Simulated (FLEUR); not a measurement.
# Magnetic state of EuZn2Sb2 from several starts

Aim: find out whether EuZn2Sb2 carries moments, and which collinear order costs least.

Program: FLEUR MaX-R8.1. Level of theory: PBE with U = 6 eV on Eu f; all-electron FLAPW, Dirac cores, scalar-relativistic bands. Results are calculated unless marked as measured.

## Step 1: The structure

It takes space group P-3m1 (No. 164, trigonal). Conventional cell: a = 4.511 Å, b = 4.511 Å, c = 7.523 Å, α = 90.00°, β = 90.00°, γ = 120.00°. Eu has 6 Sb at 3.29 Å nearest. Nearest to Zn lie 4 Sb at 2.70 to 2.79 Å. Nearest to Sb lie 4 Zn at 2.70 to 2.79 Å and 3 Eu at 3.29 Å. Farther neighbours are not listed.

As a file:

```xyz
5
Lattice="4.5109 0.0000 0.0000 -2.2554 3.9065 0.0000 0.0000 0.0000 7.5225" Properties=species:S:1:pos:R:3 pbc="T T T"
Eu    0.0000    0.0000    0.0000
Zn    2.2554    1.3022    2.7194
Zn    0.0000    2.6043    4.8031
Sb    2.2554    1.3022    5.5108
Sb    0.0000    2.6043    2.0117
```

The cell comes from a database of computed structures and need not be the stable phase.

## Step 2: Start 1: ferro +

The parallel start comes first: it shows whether parallel moments hold. The U counters the self-interaction that shrinks the moments of a localised shell.

The file n_mmp_mat seeds the f occupations with whole cubic orbitals by Hund's first rule, so that the U acts from the first pass. inpgen writes inp.xml from crystal.txt; cutoffs, mixing, functional, smearing and local orbitals are then set in the file. The k list default-1 (kpts.xml, not shown) is a Γ-centred 8×8×4 mesh; where the ranks do not divide the number of points, some are split in two of half the weight.

Input file inp.xml:

```
<?xml version="1.0" encoding="UTF-8" standalone="no"?>
<fleurInput fleurInputVersion="0.39">
   <comment>
      EuZn2Sb2
   </comment>
   <calculationSetup>
      <cutoffs Kmax="3.6" Gmax="10.8" GmaxXC="10.8" numbands="0"/>
      <scfLoop itmax="120" minDistance="0.0001" maxIterBroyd="15" imix="Anderson" alpha="0.05" precondParam="0.0" spinf="2.0" sdNocoIR="T"/>
      <coreElectrons ctail="T" frcor="F" kcrel="0" coretail_lmax="0"/>
      <xcFunctional name="pbe" relativisticCorrections="F"/>
      <magnetism jspins="2"/>
      <soc l_soc="F" theta="0.0" phi="0.0" spav="F"/>
      <expertModes spex="0" secvar="F"/>
      <geometryOptimization l_f="F" forcealpha="1.0" forcemix="BFGS" epsdisp="0.00001" epsforce="0.00001"/>
      <ldaU l_linMix="F" mixParam="0.05" spinf="1.0"/>
   </calculationSetup>
   <cell>
      <bzIntegration valenceElectrons="71.0" mode="hist" fermiSmearingEnergy="0.00183747">
         <kPointListSelection listName="default-1"/>
         <xi:include xmlns:xi="http://www.w3.org/2001/XInclude" href="kpts.xml"> </xi:include>
      </bzIntegration>
      <xi:include xmlns:xi="http://www.w3.org/2001/XInclude" href="sym.xml"> </xi:include>
      <bulkLattice scale="1.0">
         <bravaisMatrix>
            <row-1>    8.5242999247474067     0.0000000000377945     0.0000000000000000</row-1>
            <row-2>   -4.2621499623926002     7.3822602843016343     0.0000000000000000</row-2>
            <row-3>    0.0000000000000000     0.0000000000000000    14.2155519831641506</row-3>
         </bravaisMatrix>
      </bulkLattice>
   </cell>
   <atomSpecies>
      <species name="Europium (7.000" element="Eu" atomicNumber="63">
         <mtSphere radius="2.8" gridPoints="925" logIncrement="0.014"/>
         <atomicCutoffs lmax="10" lnonsphr="8"/>
         <electronConfig flipSpins="F">
            <coreConfig>(1s1/2) (2s1/2) (2p1/2) (2p3/2) (3s1/2) (3p1/2) (3p3/2) (4s1/2) (3d3/2) (3d5/2) (4p1/2) (4p3/2) (4d3/2) (4d5/2)</coreConfig>
            <valenceConfig>(5s1/2) (5p1/2) (5p3/2) (6s1/2) (4f5/2) (4f7/2)</valenceConfig>
            <stateOccupation state="(4f5/2)" spinUp="3.0" spinDown="0.0"/>
            <stateOccupation state="(4f7/2)" spinUp="4.0" spinDown="0.0"/>
         </electronConfig>
         <energyParameters s="6" p="6" d="5" f="4"/>
         <ldaU l="3" U="6.0" J="0.0" l_amf="F"/>
         <lo type="SCLO" l="0" n="5" eDeriv="0"/>
         <lo type="SCLO" l="1" n="5" eDeriv="0"/>
      </species>
      <species name="Zinc (Zn)" element="Zn" atomicNumber="30">
         <mtSphere radius="2.49" gridPoints="823" logIncrement="0.015"/>
         <atomicCutoffs lmax="10" lnonsphr="8"/>
         <electronConfig flipSpins="F">
            <coreConfig>(1s1/2) (2s1/2) (2p1/2) (2p3/2) (3s1/2) (3p1/2) (3p3/2)</coreConfig>
            <valenceConfig>(4s1/2) (3d3/2) (3d5/2)</valenceConfig>
         </electronConfig>
         <energyParameters s="4" p="4" d="3" f="4"/>
      </species>
      <species name="Antimony (Sb)" element="Sb" atomicNumber="51">
         <mtSphere radius="2.49" gridPoints="823" logIncrement="0.016"/>
         <atomicCutoffs lmax="10" lnonsphr="8"/>
         <electronConfig flipSpins="F">
            <coreConfig>(1s1/2) (2s1/2) (2p1/2) (2p3/2) (3s1/2) (3p1/2) (3p3/2) (4s1/2) (3d3/2) (3d5/2) (4p1/2) (4p3/2)</coreConfig>
            <valenceConfig>(5s1/2) (4d3/2) (4d5/2) (5p1/2) (5p3/2)</valenceConfig>
            <stateOccupation state="(5p1/2)" spinUp="0.500000" spinDown="0.500000"/>
            <stateOccupation state="(5p3/2)" spinUp="1.000000" spinDown="1.000000"/>
         </electronConfig>
         <energyParameters s="5" p="5" d="5" f="4"/>
         <lo type="SCLO" l="2" n="4" eDeriv="0"/>
      </species>
   </atomSpecies>
   <atomGroups>
      <atomGroup species="Europium (7.000">
         <relPos label="                   1">.0000000000 .0000000000 .0000000000</relPos>
         <force calculate="T" relaxXYZ="TTT"/>
      </atomGroup>
      <atomGroup species="Zinc (Zn)">
         <relPos label="                   2">-1.000/3.000 1.000/3.000 .3615029900</relPos>
         <relPos label="                   3">1.000/3.000 -1.000/3.000 -.3615029900</relPos>
         <force calculate="T" relaxXYZ="TTT"/>
      </atomGroup>
      <atomGroup species="Antimony (Sb)">
         <relPos label="                   4">-1.000/3.000 1.000/3.000 -.2674256700</relPos>
         <relPos label="                   5">1.000/3.000 -1.000/3.000 .2674256700</relPos>
         <force calculate="T" relaxXYZ="TTT"/>
      </atomGroup>
   </atomGroups>
   <output dos="F" band="F" slice="F">
      <bandDOS minEnergy="-.5*Htr" maxEnergy="0.5*Htr" sigma="0.015" storeEVData="T"/>
      <plotting iplot="0" polar="F">
         <plot TwoD="T" vec1="  1.0  0.0  0.0" vec2="  0.0  1.0  0.0" vec3="  0.0  0.0  1.0" zero="  0.0  0.0  0.0" file="plot"/>
      </plotting>
      <moessbauerParams electricFieldGradient="F" isomerShift="F" coreHyperfine="F" valenceHyperfine="F"/>
   </output>
</fleurInput>
```

Input file crystal.txt:

```
EuZn2Sb2
&input film=F cartesian=F /
4.51086525914  0.00000000002  0.00000000000
-2.25543262958  3.90652390746  0.00000000000
0.00000000000  0.00000000000  7.52254615000
1.8897261246
1.0 1.0 1.0

5
63 0.00000000000  0.00000000000  0.00000000000 : 7.000
30 0.66666666667  0.33333333333  0.36150299000
30 0.33333333333  0.66666666667  0.63849701000
51 0.66666666667  0.33333333333  0.73257433000
51 0.33333333333  0.66666666667  0.26742567000

&kpt div1=8 div2=8 div3=4 gamma=T /
```

The run is started by

```sh
$ OMP_NUM_THREADS=1 inpgen -f crystal.txt > inpgen.log  # inp.xml is then edited as shown
$ OMP_NUM_THREADS=1 mpirun -n 4 fleur_MPI > fleur.log
```

The program printed:

```text
Welcome to FLEUR        (www.flapw.de)
      MaX-Release 8.1          (www.max-centre.eu)

 ========== k-point set info ==========
 Selected k-point list: default-1
 k-point list type: mesh
 0 x 0 x 0
 Number of k points: 36

 ------------Calculation Setup---------------------------
 Number of MPI-tasks      :            4
 Number of PE/node        :            4
 Number of OMP-threads    :            1
 k-points in parallel     :            4
 pe's per k-point         :            1
 No of k-point loops      :            9
 Eigenvalue solver        :       lapack
 Number of basis functions:          776
 Approximate size of matrices (H+S) per k-point:         0.009 GB
 --------------------------------------------------------
 Iteration:     1   Distance:       6.11561527 me/bohr^3
 Iteration:     2   Distance:       5.19547637 me/bohr^3
 Iteration:     3   Distance:       3.17843885 me/bohr^3
 Iteration:     4   Distance:       1.76062301 me/bohr^3
 Iteration:     5   Distance:       0.89366316 me/bohr^3
 Iteration:     6   Distance:       0.54208910 me/bohr^3
 Iteration:     7   Distance:       0.51240217 me/bohr^3
 Iteration:     8   Distance:       0.16379669 me/bohr^3
 Iteration:     9   Distance:       0.04362661 me/bohr^3
 Iteration:    10   Distance:       0.03736388 me/bohr^3
 Iteration:    11   Distance:       0.01082972 me/bohr^3
 Iteration:    12   Distance:       0.00870178 me/bohr^3
 Iteration:    13   Distance:       0.00485176 me/bohr^3
 Iteration:    14   Distance:       0.00105351 me/bohr^3
 Iteration:    15   Distance:       0.00089806 me/bohr^3
 Iteration:    16   Distance:       0.00086161 me/bohr^3
 Iteration:    17   Distance:       0.00060979 me/bohr^3
 Iteration:    18   Distance:       0.00017319 me/bohr^3
 Iteration:    19   Distance:       0.00009909 me/bohr^3

 ********************************************************************
 Run finished successfully
 Stop message:
   all done
 ********************************************************************

--- out.xml (last complete iteration) ---
<iteration numberForCurrentRun="   19" overallNumber="   19">
         [... left out ...]
         <bandgap value="0.1780768094" units="eV"/>
         <sumValenceSingleParticleEnergies value="-19.4717616019" units="Htr"/>
         <FermiEnergy value="0.2367464696" units="Htr"/>
         <valenceDensity>
            <mtCharges spin="1">
               <mtCharge atomType="1" total="11.0538470" s="1.0426294" p="2.9258290" d="0.1975548" f="6.8865905"/>
               <mtCharge atomType="2" total="5.5179496" s="0.3337531" p="0.2591658" d="4.9173374" f="0.0060987"/>
               <mtCharge atomType="3" total="6.4117579" s="0.6156705" p="0.8111065" d="4.9794181" f="0.0044087"/>
            </mtCharges>
            <mtCharges spin="2">
               <mtCharge atomType="1" total="4.0913353" s="1.0335050" p="2.8956421" d="0.1489402" f="0.0119918"/>
               <mtCharge atomType="2" total="5.5290978" s="0.3372782" p="0.2658022" d="4.9181623" f="0.0062315"/>
               <mtCharge atomType="3" total="6.4354361" s="0.6195308" p="0.8324824" d="4.9782175" f="0.0041191"/>
            </mtCharges>
            <spinDependentCharge spin="1" total="38.9987679" interstitial="4.0855059" mtSpheres="34.9132620"/>
            <spinDependentCharge spin="2" total="32.0012321" interstitial="3.9808291" mtSpheres="28.0204031"/>
            <totalCharge value="71.0000000000"/>
         </valenceDensity>
         [... left out ...]
         <allElectronCharges>
            <spinDependentCharge spin="1" total="115.9987678" interstitial="4.0878739" mtSpheres="111.9108939"/>
            <spinDependentCharge spin="2" total="109.0012321" interstitial="3.9832021" mtSpheres="105.0180299"/>
            <totalCharge value="224.9999999229"/>
         </allElectronCharges>
         <magneticMomentsInMTSpheres units="muBohr">
            <globalMagMoment atomType="1" vec="0.00000   0.00000   6.96251"/>
            <localMagMoment atomType="1" vec="0.00000   0.00000   6.96251"/>
            <globalMagMoment atomType="2" vec="0.00000   0.00000  -0.01115"/>
            <localMagMoment atomType="2" vec="0.00000   0.00000  -0.01115"/>
            <globalMagMoment atomType="3" vec="0.00000   0.00000  -0.02368"/>
            <localMagMoment atomType="3" vec="0.00000   0.00000  -0.02368"/>
         </magneticMomentsInMTSpheres>
         <moessbauerParams unitsHFF="kG" unitsIS="e/bohr^3" unitsEFG="Htr/bohr^2">
         </moessbauerParams>
         <totalEnergy value="   -27412.0906600328" units="Htr">
            <sumOfEigenvalues value="   -16583.8558003140">
               <coreElectrons value="-16564.3840387121"/>
               <valenceElectrons value="-19.4717616019"/>
            </sumOfEigenvalues>
            <densityCoulombPotentialIntegral value="-44776.1686119927"/>
            <densityEffectivePotentialIntegral value="-45726.8914492411"/>
            <chargeDenXCDenIntegral value="-728.6581443681"/>
            <FockExchangeEnergyValence value="0.0000000000"/>
            <FockExchangeEnergyCore value="0.0000000000"/>
            <atomTypeDependentContributions atomType="1">
               <electronNucleiInteractionDifferentMTs value="13304.1744059031"/>
               <MadelungTerm value="-26.4331987440"/>
            </atomTypeDependentContributions>
            <atomTypeDependentContributions atomType="2">
               <electronNucleiInteractionDifferentMTs value="4324.4731530107"/>
               <MadelungTerm value="-18.5572357940"/>
            </atomTypeDependentContributions>
            <atomTypeDependentContributions atomType="3">
               <electronNucleiInteractionDifferentMTs value="15713.4176787454"/>
               <MadelungTerm value="-52.0751228329"/>
            </atomTypeDependentContributions>
            <dftUCorrection value="-0.7469364347"/>
            <tkbTimesEntropy value="0.0000798156"/>
            <freeEnergy value="-27412.0907398484"/>
            <extrapolationTo0K value="-27412.0906999406"/>
         </totalEnergy>
         <ldaUDensityMatrix>
            <densityMatrixFor spin="1" atomType="1" uIndex="1" l="3" U="6.00000000" J="0.00000000">
               (+0.98406,+0.00000) (+0.00000,+0.00000) (+0.00000,+0.00000) (+0.00000,-0.00047) (+0.00000,+0.00000) (+0.00000,+0.00000) (-0.00072,+0.00000)
               (+0.00000,+0.00000) (+0.98385,+0.00000) (+0.00000,+0.00000) (+0.00000,+0.00000) (+0.00000,-0.00137) (+0.00000,+0.00000) (+0.00000,+0.00000)
               (+0.00000,+0.00000) (+0.00000,+0.00000) (+0.98306,+0.00000) (+0.00000,+0.00000) (+0.00000,+0.00000) (+0.00000,+0.00137) (+0.00000,+0.00000)
               (+0.00000,+0.00047) (+0.00000,+0.00000) (+0.00000,+0.00000) (+0.98465,+0.00000) (+0.00000,+0.00000) (+0.00000,+0.00000) (+0.00000,+0.00047)
               (+0.00000,+0.00000) (+0.00000,+0.00137) (+0.00000,+0.00000) (+0.00000,+0.00000) (+0.98306,+0.00000) (+0.00000,+0.00000) (+0.00000,+0.00000)
               (+0.00000,+0.00000) (+0.00000,+0.00000) (+0.00000,-0.00137) (+0.00000,+0.00000) (+0.00000,+0.00000) (+0.98385,+0.00000) (+0.00000,+0.00000)
               (-0.00072,+0.00000) (+0.00000,+0.00000) (+0.00000,+0.00000) (+0.00000,-0.00047) (+0.00000,+0.00000) (+0.00000,+0.00000) (+0.98406,+0.00000)
            </densityMatrixFor>
            <densityMatrixFor spin="2" atomType="1" uIndex="1" l="3" U="6.00000000" J="0.00000000">
               (+0.00116,+0.00000) (+0.00000,+0.00000) (+0.00000,+0.00000) (+0.00000,+0.00085) (+0.00000,+0.00000) (+0.00000,+0.00000) (+0.00033,+0.00000)
               (+0.00000,+0.00000) (+0.00283,+0.00000) (+0.00000,+0.00000) (+0.00000,+0.00000) (+0.00000,+0.00048) (+0.00000,+0.00000) (+0.00000,+0.00000)
               (+0.00000,+0.00000) (+0.00000,+0.00000) (+0.00136,+0.00000) (+0.00000,+0.00000) (+0.00000,+0.00000) (+0.00000,-0.00048) (+0.00000,+0.00000)
               (+0.00000,-0.00085) (+0.00000,+0.00000) (+0.00000,+0.00000) (+0.00128,+0.00000) (+0.00000,+0.00000) (+0.00000,+0.00000) (+0.00000,-0.00085)
               (+0.00000,+0.00000) (+0.00000,-0.00048) (+0.00000,+0.00000) (+0.00000,+0.00000) (+0.00136,+0.00000) (+0.00000,+0.00000) (+0.00000,+0.00000)
               (+0.00000,+0.00000) (+0.00000,+0.00000) (+0.00000,+0.00048) (+0.00000,+0.00000) (+0.00000,+0.00000) (+0.00283,+0.00000) (+0.00000,+0.00000)
               (+0.00033,+0.00000) (+0.00000,+0.00000) (+0.00000,+0.00000) (+0.00000,+0.00085) (+0.00000,+0.00000) (+0.00000,+0.00000) (+0.00116,+0.00000)
            </densityMatrixFor>
         </ldaUDensityMatrix>
         <ldaUDensityMatrixConvergence>
            <distance spin="1" distance="0.000001"/>
            <distance spin="2" distance="0.000000"/>
         </ldaUDensityMatrixConvergence>
         <densityConvergence units="me/bohr^3">
            <chargeDensity spin="1" distance="0.0000732134"/>
            <chargeDensity spin="2" distance="0.0000532869"/>
            <overallChargeDensity distance="0.0000990888"/>
            <spinDensity distance="0.0000811223"/>
         </densityConvergence>
      </iteration>
```

It took 2.4 min on 4 MPI ranks of Intel Xeon Platinum 8259CL at 2.50GHz (Skylake/Cascade Lake), shared host; peak memory 0.44 GiB; 9.4 min of CPU time.

Spin moment in the muffin-tin sphere by atom:

| atom | spin moment in the muffin-tin sphere (μB) |
| --- | --- |
| Eu1 | 6.96 |
| Zn2 | -0.01 |
| Zn3 | -0.01 |
| Sb4 | -0.02 |
| Sb5 | -0.02 |

Read from the output:

| Item | Value |
| --- | --- |
| free energy | -745920.9889 eV |
| program's band gap on this mesh (in a metal only a level spacing) | 0.1781 eV |
| magnetization | 6.997 μB |
| final state | ferromagnetic |

After 19 cycles the largest moment stands at 6.96 μB.

(Continued in part 2 of 3.)

[Logs and program files are shortened in this print: banners, set-up blocks, solver, clock and traceback lines can be left out without a mark of their own.]

[Logs are printed without paths, hosts, clocks, repeated set-up lines and the standing remarks that a program may print on its own settings, such as how far it seeks lower states.]

[Hosts, paths, dates, database ids (printed as entryN), source tags and the programs' standing remarks are cut or masked in the printed files.]

[Where a cell is said to come from a database of computed structures, the database is the Materials Project.]
